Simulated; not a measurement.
**Mg_i (6-fold void) in MgH2 (Pbcn), charge −1**

Wanted: the geometry of Mg_i (6-fold void) at charge −1 in MgH2 (Pbcn), and the states that it brings. We take a cell of 96 host atoms with 1 Mg put in.

Main program and level: unnamed code; plane-wave PAW DFT, PBEsol; relaxation and single points of a defect supercell at fixed charge in a uniform background.

## 1. The structure

The cell holds 97 atoms: 33 Mg and 64 H. Cell: a = 8.952 Å, b = 10.787 Å, c = 9.789 Å, α = 90.0°, β = 90.0°, γ = 90.0°. It derives from MgH2 (space group Pbcn). Nearest the centre at fractional (0.255, 0.313, 0.118): Mg97 at 0.00 Å, H10 at 1.93 Å, H11 at 1.93 Å, H19 at 1.93 Å, H8 at 1.96 Å, H5 at 1.97 Å, H6 at 2.10 Å, Mg50 at 2.21 Å. The cell carries charge −1.

Known beforehand: the electronic dielectric constant, (4.23, 4.33, 4.34), and the static one, (11.82, 11.40, 11.83), from a response run on this crystal (DFPT, PBEsol) at that run's own cell.

The cell's shortest repeat is 9.0 Å.

The run is spin-polarised, with the moment locked to 1 μB.

## 2. Geometry, PBEsol

Each atom starts 0.05 Å or so off its site in a random direction. Forces are taken at one point at (¼, ¼, ¼). The cell holds 1 electron more than the neutral one, with a uniform background that keeps it neutral on the whole. The electron count is odd, so at least one spin is unpaired; this run locks the moment at 1 μB.

Input file qm1_M1.relax/input.yaml:

```yaml
crystal:
  lattice:
    - [4.47603151, 0.0, 0.0]
    - [0.0, 5.39366888, 0.0]
    - [0.0, 0.0, 4.89464524]
  atoms:
    - { symbol: Mg, position: [0.5, 0.83046813, 0.75] }
    - { symbol: Mg, position: [0.0, 0.66953187, 0.25] }
    - { symbol: Mg, position: [0.5, 0.16953187, 0.25] }
    - { symbol: Mg, position: [0.0, 0.33046813, 0.75] }
    - { symbol: H, position: [0.72999586, 0.8939272, 0.42110026] }
    - { symbol: H, position: [0.22999586, 0.6060728, 0.57889974] }
    - { symbol: H, position: [0.77000414, 0.6060728, 0.92110026] }
    - { symbol: H, position: [0.27000414, 0.8939272, 0.07889974] }
    - { symbol: H, position: [0.72999586, 0.1060728, 0.92110026] }
    - { symbol: H, position: [0.22999586, 0.3939272, 0.07889974] }
    - { symbol: H, position: [0.77000414, 0.3939272, 0.42110026] }
    - { symbol: H, position: [0.27000414, 0.1060728, 0.57889974] }
  supercell: [2, 2, 2]
  defects:
    - { interstitial: { symbol: Mg, position: [0.255245, 0.312517, 0.117959] } }
total_charge: -1
basis:
  ecutwfc: 420
  xc_grid: 2
hamiltonian:
  xc: pbesol
kpoints:
  mp_grid: { grid: [1, 1, 1], shift: [0.25, 0.25, 0.25] }
magnetization:
  spin_polarized: true
  initial_magnetization: 1
  spin_locking: { lock_magnetization: hard }
scf:
  occupations: { method: fixed }
  max_iter: 80
output:
  forces: true
  charged_corrections: { epsilon: [4.23, 4.33, 4.34], static_epsilon: [11.82, 11.4, 11.83] }
relax:
  f_tol: 0.02
  max_steps: 80
  random_displacement: { amplitude: 0.05, seed: 1974 }
checkpoint:
  write: "../qm1_M1.relax.run"
  compress: false
  write_wavefunctions: true
  write_every: 100000
```

Started as:

```console
$ dft run input.yaml --threads 4 --pin off --max-ram 7536MiB --backend cpu --events-out ev --progress --plain --runs-dir out
```

Numbers of over 12 decimals in the logs are rounded to 6 here.

The program printed:

```text
[... repeated set-up lines and file paths are left out, and long positions are rounded to six places ...]
Engine: dft, aarch64-unknown-linux-gnu
Pseudopotentials: kind: paw
Pseudopotential: Mg, paw, valence charge 10, recommended cutoff 420 eV (normal), Mg.paw
Pseudopotential: H, paw, valence charge 1, recommended cutoff 420 eV (normal), H.paw
Functional definition: PBEsol
  exchange = pbesol_x
  correlation = pbesol_c
Crystal: 97 atoms, lattice volume = 945.341 Å³
Basis set: ecut = 420 eV, 18469 PW (Γ), exchange–correlation on 120×150×144 points (8 copies of the dense FFT grid, shifted against one another)
Bands: 295, of which v1, the nominal top of the filled ones, is band 198 counted from 1 (197 counted from 0)
Symmetry: 1 space group operations
k-points: 1
Non-local potential: Mg, projectors of the file, l = 0: 3, l = 1: 2, l = 2: 1
Non-local potential: H, projectors of the file, l = 0: 2, l = 1: 1
PAW form: soft (Blöchl's): semilocal exchange-correlation on the pseudo side does not see the compensation charge
PAW frozen core: Mg, regenerated for the run's functional, and the local potential with it (the file was generated under x = pbe(κ = 0.804, μ = 0.219515), c = pbe(β = 0.066725))
PAW one-centre angular grid: Mg, 110 points (default); XC on 64 Gauss nodes
PAW one-centre angular grid: H, 110 points (default); XC on 64 Gauss nodes
Initial density: superposition of atomic densities (chi_scale 0.1, normalization cell, long waves kept (reshape's long-wave potential 0.03 eV rms))
Starting moments: Σ|m| = 1 μB on 97 of 97 sites
Initial wavefunctions: pseudopotential atomic-orbital guess
Functional: x = pbesol(κ = 0.804, μ = 0.123457), c = pbesol(β = 0.046)
SCF iter   1: F=—  HF=-64125.442901 eV  |F-HF|=—  |Δ(HF+E_count)|=         —  Δρ=4.07e-2 (↑4.06e-2 ↓4.07e-2)  dr2=5.57e1  dr2_m=1.37e-2  M=1.000 μB ∫|m|=1.003 μB  β_m=0.30  ethr=3.10e-3  ⟨swp⟩=6.0  Hψ=1632  notcnv=0  defer=188
preconditioner: auto → Resta (q_TF=auto, 2.359 Å⁻¹)  ε∞=2.5  [insulator: Δε(μ)=0.055 eV  Ē_g=11.407 eV  n_scr=216 (ndim 8)  ℏωp=13.8 eV  f_vac=0.000  ε∞_Penn≈2.5]
spin=Collinear: Resta preconditioning applied to the charge; magnetization (m = ρ↑ − ρ↓) channel mixes plain (no charge-response kernel on spin).
SCF iter   2: F=—  HF=-64113.693956 eV  |F-HF|=—  |Δ(HF+E_count)|=    1.17e1  Δρ=2.72e-2 (↑2.70e-2 ↓2.72e-2)  dr2=2.62e1  dr2_m=7.98e-3  M=1.000 μB ∫|m|=1.005 μB  β_m=0.62  ethr=3.10e-3  ⟨swp⟩=3.0  Hψ=759  notcnv=0  defer=186
SCF iter   3: F=—  HF=-64103.530136 eV  |F-HF|=—  |Δ(HF+E_count)|=    1.02e1  Δρ=2.65e-3 (↑2.65e-3 ↓2.52e-3)  dr2=2.21e-1  dr2_m=5.78e-4  M=1.000 μB ∫|m|=1.057 μB  β_m=0.67  ethr=3.10e-3  ⟨swp⟩=2.5  Hψ=551  notcnv=0  defer=190
SCF iter   4: F=—  HF=-64103.571941 eV  |F-HF|=—  |Δ(HF+E_count)|=   4.18e-2  Δρ=1.22e-3 (↑1.22e-3 ↓1.13e-3)  dr2=1.02e-1  dr2_m=3.37e-4  M=1.000 μB ∫|m|=1.079 μB  β_m=0.66  ethr=5.60e-5  ⟨swp⟩=4.0  Hψ=717  notcnv=0  defer=191
SCF iter   5: F=—  HF=-64103.570386 eV  |F-HF|=—  |Δ(HF+E_count)|=   1.56e-3  Δρ=4.49e-4 (↑4.49e-4 ↓4.13e-4)  dr2=1.02e-2  dr2_m=2.97e-5  M=1.000 μB ∫|m|=1.087 μB  β_m=0.67  ethr=2.58e-5  ⟨swp⟩=5.0  Hψ=521  notcnv=0  defer=191
SCF iter   6: F=—  HF=-64103.571662 eV  |F-HF|=—  |Δ(HF+E_count)|=   1.28e-3  Δρ=1.45e-4 (↑1.45e-4 ↓1.06e-4)  dr2=2.34e-3  dr2_m=1.86e-5  M=1.000 μB ∫|m|=1.093 μB  β_m=0.56  ethr=2.58e-6  ⟨swp⟩=3.0  Hψ=524  notcnv=0  defer=191
SCF iter   7: F=—  HF=-64103.571368 eV  |F-HF|=—  |Δ(HF+E_count)|=   2.94e-4  Δρ=4.88e-5 (↑4.88e-5 ↓4.54e-5)  dr2=5.68e-5  dr2_m=3.96e-6  M=1.000 μB ∫|m|=1.095 μB  β_m=0.72  ethr=5.91e-7  ⟨swp⟩=2.0  Hψ=597  notcnv=0  defer=191
SCF iter   8: F=—  HF=-64103.571432 eV  |F-HF|=—  |Δ(HF+E_count)|=   6.45e-5  Δρ=2.36e-5 (↑2.36e-5 ↓1.38e-5)  dr2=2.22e-5  dr2_m=1.52e-6  M=1.000 μB ∫|m|=1.097 μB  β_m=0.71  ethr=2.53e-9  ⟨swp⟩=6.0  Hψ=1525  notcnv=0
SCF iter   9: F=—  HF=-64103.571439 eV  |F-HF|=—  |Δ(HF+E_count)|=   6.62e-6  Δρ=9.82e-6 (↑9.11e-6 ↓9.82e-6)  dr2=2.44e-6  dr2_m=5.79e-7  M=1.000 μB ∫|m|=1.098 μB  β_m=0.76  ethr=2.53e-9  ⟨swp⟩=5.5  Hψ=1395  notcnv=0
SCF iter  10: F=—  HF=-64103.571442 eV  |F-HF|=—  |Δ(HF+E_count)|=   3.47e-6  Δρ=8.32e-6 (↑8.32e-6 ↓4.97e-6)  dr2=8.29e-7  dr2_m=3.40e-7  M=1.000 μB ∫|m|=1.098 μB  β_m=0.88  ethr=6.17e-10  ⟨swp⟩=4.5  Hψ=1129  notcnv=0
SCF iter  11: F=—  HF=-64103.571445 eV  |F-HF|=—  |Δ(HF+E_count)|=   2.54e-6  Δρ=5.56e-6 (↑5.56e-6 ↓3.33e-6)  dr2=4.12e-7  dr2_m=1.53e-7  M=1.000 μB ∫|m|=1.098 μB  β_m=0.94  ethr=2.10e-10  ⟨swp⟩=4.5  Hψ=1227  notcnv=0
SCF iter  12: F=—  HF=-64103.571447 eV  |F-HF|=—  |Δ(HF+E_count)|=   1.57e-6  Δρ=3.70e-6 (↑3.70e-6 ↓2.45e-6)  dr2=1.74e-7  dr2_m=7.22e-8  M=1.000 μB ∫|m|=1.098 μB  β_m=0.97  ethr=1.04e-10  ⟨swp⟩=4.5  Hψ=1128  notcnv=0
SCF iter  13: F=—  HF=-64103.571448 eV  |F-HF|=—  |Δ(HF+E_count)|=   9.33e-7  Δρ=2.85e-6 (↑2.85e-6 ↓2.23e-6)  dr2=7.01e-8  dr2_m=5.19e-8  M=1.000 μB ∫|m|=1.098 μB  β_m=0.98  ethr=4.42e-11  ⟨swp⟩=4.5  Hψ=1128  notcnv=0
SCF iter  14: F=-64103.571449 eV  HF=-64103.571449 eV  |F-HF|=1.13e-7  |Δ(HF+E_count)|=   9.88e-7  Δρ=2.52e-6 (↑2.52e-6 ↓1.84e-6)  dr2=4.97e-8  dr2_m=3.87e-8  M=1.000 μB ∫|m|=1.097 μB  ethr=1.78e-11  ⟨swp⟩=5.0  Hψ=1228  notcnv=0
SCF 1 converged in 14 iterations: F = -64103.571449 eV  dr2 = 4.97e-8
  greatest PAW one-centre occupation: 1.000 electrons in one spin orbital (limit 2), on the Mg atom at site 96 (counted from 0), in its partial waves of l = 1
relax step   1: F+E_penalty+E_count = -64103.57144862 eV  Δ(F+E_penalty+E_count) = +0.000e0 eV  max|allowed force component| = 4.174e0 eV/Å  Δτ_max = 0.0000 Å  (14 SCF iters, dr2 threshold 1.00e-5 eV, accepted)
[... the SCF cycles and remarks between the steps are left out from here to the last step ...]
relax step   2: F+E_penalty+E_count = -64106.03899316 eV  Δ(F+E_penalty+E_count) = -2.468e0 eV  max|allowed force component| = 1.980e0 eV/Å  Δτ_max = 0.1934 Å  (7 SCF iters, dr2 threshold 1.00e-4 eV, accepted)
relax step   3: F+E_penalty+E_count = -64106.82303270 eV  Δ(F+E_penalty+E_count) = -7.840e-1 eV  max|allowed force component| = 7.310e-1 eV/Å  Δτ_max = 0.2000 Å  (6 SCF iters, dr2 threshold 1.00e-4 eV, accepted)
relax step   4: F+E_penalty+E_count = -64106.96751770 eV  Δ(F+E_penalty+E_count) = -1.445e-1 eV  max|allowed force component| = 5.605e-2 eV/Å  Δτ_max = 0.1508 Å  (6 SCF iters, dr2 threshold 7.28e-5 eV, accepted)
relax step   5: F+E_penalty+E_count = -64106.97522470 eV  Δ(F+E_penalty+E_count) = -7.707e-3 eV  max|allowed force component| = 4.501e-2 eV/Å  Δτ_max = 0.0621 Å  (8 SCF iters, accepted)
[...]
relax step  10: F+E_penalty+E_count = -64107.23176965 eV  Δ(F+E_penalty+E_count) = -1.875e-1 eV  max|allowed force component| = 3.063e-1 eV/Å  Δτ_max = 0.1951 Å  (7 SCF iters, dr2 threshold 4.60e-5 eV, accepted)
relax step  11: F+E_penalty+E_count = -64107.44875906 eV  Δ(F+E_penalty+E_count) = -2.170e-1 eV  max|allowed force component| = 1.579e-1 eV/Å  Δτ_max = 0.1943 Å  (5 SCF iters, dr2 threshold 9.38e-5 eV, accepted)
relax step  12: F+E_penalty+E_count = -64107.51353360 eV  Δ(F+E_penalty+E_count) = -6.477e-2 eV  max|allowed force component| = 4.433e-1 eV/Å  Δτ_max = 0.1951 Å  (6 SCF iters, dr2 threshold 6.63e-6 eV, accepted)
relax step  13: F+E_penalty+E_count = -64107.52242748 eV  Δ(F+E_penalty+E_count) = -8.894e-3 eV  max|allowed force component| = 1.809e-1 eV/Å  Δτ_max = 0.1448 Å  (5 SCF iters, dr2 threshold 5.23e-5 eV, accepted)
relax step  14: F+E_penalty+E_count = -64107.56556213 eV  Δ(F+E_penalty+E_count) = -4.313e-2 eV  max|allowed force component| = 6.034e-2 eV/Å  Δτ_max = 0.2000 Å  (5 SCF iters, dr2 threshold 5.45e-6 eV, accepted)
relax step  15: F+E_penalty+E_count = -64107.57555546 eV  Δ(F+E_penalty+E_count) = -9.993e-3 eV  max|allowed force component| = 3.092e-2 eV/Å  Δτ_max = 0.0458 Å  (6 SCF iters, dr2 threshold 4.05e-7 eV, accepted)
relax step  16: F+E_penalty+E_count = -64107.57660321 eV  Δ(F+E_penalty+E_count) = -1.048e-3 eV  max|allowed force component| = 2.634e-2 eV/Å  Δτ_max = 0.0216 Å  (6 SCF iters, accepted)
SCF iter   1: F=—  HF=-64107.578698 eV  |F-HF|=—  |Δ(HF+E_count)|=         —  Δρ=4.76e-4 (↑4.76e-4 ↓4.76e-4)  dr2=6.01e-3  dr2_m=3.48e-6  M=1.000 μB ∫|m|=1.101 μB  β_m=0.30  ethr=1.55e-5  ⟨swp⟩=5.0  Hψ=878  notcnv=0  defer=191
SCF iter   2: F=—  HF=-64107.577898 eV  |F-HF|=—  |Δ(HF+E_count)|=   8.00e-4  Δρ=3.41e-4 (↑3.40e-4 ↓3.41e-4)  dr2=3.10e-3  dr2_m=1.81e-6  M=1.000 μB ∫|m|=1.101 μB  β_m=0.65  ethr=1.52e-6  ⟨swp⟩=1.0  Hψ=606  notcnv=0  defer=191
SCF iter   3: F=—  HF=-64107.577068 eV  |F-HF|=—  |Δ(HF+E_count)|=   8.30e-4  Δρ=1.99e-5 (↑1.95e-5 ↓1.99e-5)  dr2=1.32e-5  dr2_m=3.76e-8  M=1.000 μB ∫|m|=1.101 μB  β_m=0.74  ethr=7.85e-7  ⟨swp⟩=2.0  Hψ=739  notcnv=0  defer=182
SCF iter   4: F=—  HF=-64107.576951 eV  |F-HF|=—  |Δ(HF+E_count)|=   1.16e-4  Δρ=6.21e-6 (↑6.09e-6 ↓6.21e-6)  dr2=1.28e-6  dr2_m=5.59e-9  M=1.000 μB ∫|m|=1.101 μB  β_m=0.85  ethr=3.35e-9  ⟨swp⟩=2.0  Hψ=519  notcnv=0  defer=180
SCF iter   5: F=—  HF=-64107.576952 eV  |F-HF|=—  |Δ(HF+E_count)|=   3.30e-7  Δρ=1.18e-6 (↑1.18e-6 ↓1.16e-6)  dr2=1.11e-7  dr2_m=4.10e-10  M=1.000 μB ∫|m|=1.101 μB  β_m=0.84  ethr=3.23e-10  ⟨swp⟩=2.0  Hψ=540  notcnv=0  defer=180
SCF iter   6: F=-64107.576952 eV  HF=-64107.576952 eV  |F-HF|=8.15e-10  |Δ(HF+E_count)|=   5.56e-9  Δρ=3.48e-7 (↑3.48e-7 ↓3.40e-7)  dr2=6.83e-9  dr2_m=5.29e-11  M=1.000 μB ∫|m|=1.101 μB  ethr=2.53e-11  ⟨swp⟩=3.0  Hψ=1388  notcnv=0
SCF 17 converged in 6 iterations: F = -64107.576952 eV  dr2 = 6.83e-9
relax step  17: F+E_penalty+E_count = -64107.57695169 eV  Δ(F+E_penalty+E_count) = -3.485e-4 eV  max|allowed force component| = 1.542e-2 eV/Å  Δτ_max = 0.0204 Å  (6 SCF iters, accepted)
NSCF: frozen V_eff on 1 k-points
the band table was solved once a step of the walk had ended and its energy, with any forces and stress, was formed, with the checks that follow a solve (2675 applications of the Hamiltonian). They found nothing against the state; [...]
SCF converged after 6 iterations
Stability checked in part: among states of this total moment the steps that led to this state did not find it unstable. No probe was made; neither looks for a lower state of another moment (fixed_total_moment; see scf.lower_state_search)
Magnetization: 1.0000 μB (198.0000 up, 197.0000 down)
Absolute magnetization: 1.1009 μB (∫|ρ↑−ρ↓|, with the PAW one-centre terms)
Spin contamination: 0.0007 ħ² per cell (⟨S²⟩ above its minimum at these occupations)
Per-site moments (μB) at R_I (Å): [(0.00422623, 0.775784), (0.00446037, 0.788261), (0.00287707, 0.772399), [... 94 left out ...]
Free energy (F): -64107.576952 eV
Harris-Foulkes:  -64107.576952 eV  (|F-HF|=8.15e-10)
Internal energy: -64107.576952 eV  (E = F + TS)
E sigma→0 (E₀):  -64107.576952 eV
Fermi energy:    6.087173 (↑ 6.087173, ↓ 5.200825) eV
--- Per-component energies (eV) ---
  E_band       = -12145.980921
  E_kinetic    = 3402.420938
  E_local      = -55973.813162  (includes V_loc(G=0)·N_el)
  E_nonlocal   = 3253.685810
  E_hartree    = 20036.675899
  E_xc         = -1536.175454
  E_vxc        = -1996.894813  (∫ρ·V_xc dr)
  E_paw        = -9301.978912  (= ΣΔE_a)
  E_vpaw       = -904.652041  (= ΣTr[D̂ρ^β])
  E_aug_tail   = -0.078355  (compensation charges beyond the density's cutoff)
  E_ewald      = -23990.256170
  E_core_change = 1.942455  (= ΣΔE_core)
  E_smearing   = -0.000000  (= −TS)
  E_closure    = -0.000000  (closes the sum)
  E_deformation_potential = -10.605962  (in the stress; not in F)
  Σ components = -64107.576952   (vs F -64107.576952, Δ=0.00e0)
--- Forces (eV/Å), atoms counted from 1 ---
  atom   1  Mg    -0.00120825    -0.00088575    -0.00096532
  atom   2  Mg     0.01210704    -0.00558230    -0.00532072
  atom   3  Mg    -0.00008220    -0.00054868    -0.00720768
  [... 1 atom left out ...]
  atom   5  H     -0.00357124     0.00728769     0.00086901
  atom   6  H      0.00341521     0.00401739     0.00521060
  [... 1 atom left out ...]
  atom   8  H      0.00084755     0.00715518    -0.00258965
  [... 1 atom left out ...]
  atom  10  H      0.00171390    -0.00490619    -0.00178654
  atom  11  H      0.00534467    -0.00088688    -0.00258178
  [... 7 atoms left out ...]
  atom  19  H      0.00887722     0.00114755    -0.00143640
  [... 30 atoms left out ...]
  atom  50  Mg    -0.01033293    -0.00080118    -0.00204331
  [... 46 atoms left out ...]
  atom  97  Mg     0.00095389    -0.00679706    -0.01497568
  max |Σ_I F_I| component: 1.01e-5 eV/Å
--- Charged-cell corrections in eV (Makov–Payne, q = -1.000 e, ε = [11.820, 11.400, 11.830]) ---
  F (periodic)     = -64107.576952  (uncorrected; the corrections below are reported, never added to it)
  E_corr1          = +0.176251  (monopole, q²α_M/2ε̄L, of the cell on which ε is isotropic)
  F Makov-Payne    = -64107.400700  (F + E_corr1; no measured alignment; for a localised charge, not one spread in a band: unchecked)
  no potential alignment in this run, which stands beside a crystal: run the host's input off dft write-host-input, and read the two finished runs by dft place-levels (neither reads a slab, a wire or a sheet, whose cell leaves a vacuum)
--- Band table (eV) ---
  k-point 0 ↑: bands = ["-71.0052", "-70.9975", "-70.9973", "-70.9571", [... 287 left out ...] "13.4550", "13.4976", "13.6164", "13.6282"]
  k-point 0 ↓: bands = ["-71.0012", "-70.9937", "-70.9928", "-70.9545", [... 287 left out ...] "13.4922", "13.5462", "13.6537", "13.6648"]
--- Relaxed structure (17 steps of the walk, 16 accepted, 0 SCFs on fresh bases) ---
  F+E_penalty+E_count = -64107.57695169 eV   max|allowed force component| = 1.542e-2 eV/Å
  atoms:
    - { symbol: Mg, position: [0.254197, 0.420374, 0.389532] }
    - { symbol: Mg, position: [-0.076628, 0.361640, 0.120441] }
    - { symbol: Mg, position: [0.248816, 0.046307, 0.126278] }
    [... 1 atom left out ...]
    - { symbol: H, position: [0.374181, 0.428375, 0.202158] }
    - { symbol: H, position: [0.121369, 0.310928, 0.280920] }
    [... 1 atom left out ...]
    - { symbol: H, position: [0.126990, 0.429610, 0.046160] }
    [... 1 atom left out ...]
    - { symbol: H, position: [0.124540, 0.179049, 0.047234] }
    - { symbol: H, position: [0.371771, 0.179365, 0.205642] }
    [... 7 atoms left out ...]
    - { symbol: H, position: [0.375271, 0.310332, 0.964779] }
    [... 30 atoms left out ...]
    - { symbol: Mg, position: [0.577609, 0.360622, 0.128520] }
    [... 46 atoms left out ...]
    - { symbol: Mg, position: [0.249891, 0.302449, 0.123340] }
```

Wall time 6.4 min (4 threads of Arm Neoverse V1, shared host); peak memory 2.9 GiB.

Step by step:

```tsv
step	energy less that of the first step (eV)	largest force component (eV/Å)
1	0.0000	4.1744
2	-2.4675	1.9803
3	-3.2516	0.7310
4	-3.3961	0.0560
5	-3.4038	0.0450
6	-3.3873	0.1823
7	-3.4171	0.0428
8	-3.4252	0.0738
9	-3.4729	0.2144
10	-3.6603	0.3063
11	-3.8773	0.1579
12	-3.9421	0.4433
13	-3.9510	0.1809
14	-3.9941	0.0603
15	-4.0041	0.0309
16	-4.0052	0.0263
17	-4.0055	0.0154
```

Relaxation step 6 was tried and not accepted.

The atoms that moved most (Å, from the sites as typed, ahead of the random displacement, the mean shift of all atoms taken out):

```tsv
atom	dx	dy	dz	length
H56	-0.486	0.548	-0.463	0.867
H53	0.487	0.526	0.474	0.859
Mg50	0.698	0.280	0.034	0.753
Mg2	-0.683	0.291	-0.045	0.744
Mg3	-0.008	-0.414	0.012	0.414
H36	0.277	0.069	0.067	0.293
H45	-0.269	0.080	-0.065	0.288
H67	0.120	0.030	-0.234	0.265
```

The largest force component ends at 0.0154 eV/Å, within the tolerance of 0.02 eV/Å. The energy fell by 4.01 eV, counted from the randomly displaced start.

Neighbours of Mg97 at the end:

```tsv
atom	distance (Å)
H10	1.894
H11	1.898
H8	1.914
H19	1.917
H5	1.918
H6	1.927
Mg3	2.763
Mg13	2.897
Mg1	2.900
```

(Part 1 of 3 ends here.)

[Logs are printed without paths, hosts, clocks, repeated set-up lines and the standing remarks that a program may print on its own settings, such as how far it seeks lower states.]

[Hosts, paths, dates, database ids (printed as entryN), source tags and the programs' standing remarks are cut or masked in the printed files.]

[A defect's name tells the site on which it was built; relaxed atoms can leave that site.]

[For some hosts the program warned that the k-mesh of the response run may be too coarse for force constants and the static dielectric constant; such warnings are not shown here.]
